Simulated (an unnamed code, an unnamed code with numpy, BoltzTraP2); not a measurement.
Records of electronic-structure calculations.

```
! title: BN: polar coupling, polarons and model mobilities
! method: DFT PBE, scalar-relativistic, plane waves, PAW
! program: the unnamed code and the unnamed code with numpy post-processing
! settings of one run: cutoff 420 eV, 12×12×6 k-mesh, fixed occupations
! cost: 3 runs, 41 s in all on 2 threads of Arm Neoverse V2, shared host (the runs of this entry)
! notes: The continuum model cannot tell whether a carrier traps itself on a few atoms, as holes do in many halides and oxides. These are closed-form models on parabolic, isotropic bands, good for trends. They leave out intervalley, optical deformation and piezoelectric scattering, so where polar coupling is weak the mobilities can be several times too high, for holes up to ten times. Semilocal functionals usually give gaps that are too small, and light masses that are too light along with them.
! electron polaron: α = 0.438, binding 68.9 meV, Hellwarth mobility (polar modes) 1700 cm²/Vs at 300 K
! hole polaron: α = 0.658, binding 104 meV, Hellwarth mobility (polar modes) 480 cm²/Vs at 300 K
! electron hydrogenic level: 120 meV, effective-mass donor or acceptor, conductivity mass and static constant
! electron bohr radius: 8.69 Å
! Fröhlich estimate of the gap shift: -170.3 meV, zero-point, weak-coupling estimate
CELL_PARAMETERS angstrom
2.55454 0.00000 0.00000
-1.27727 2.21230 0.00000
0.00000 0.00000 4.22455
ATOMIC_POSITIONS crystal
B 0.66667 0.33333 0.99981
B 0.33333 0.66667 0.49981
N 0.66667 0.33333 0.62519
N 0.33333 0.66667 0.12519
```

[Launcher and loader lines and one remark on files are left out of these logs.]

[Logs are printed without paths, hosts, clocks, repeated set-up lines and the standing remarks that a program may print on its own settings, such as how far it seeks lower states.]

[Hosts, paths, dates, database ids (printed as entryN), source tags and the programs' standing remarks are cut or masked in the printed files.]
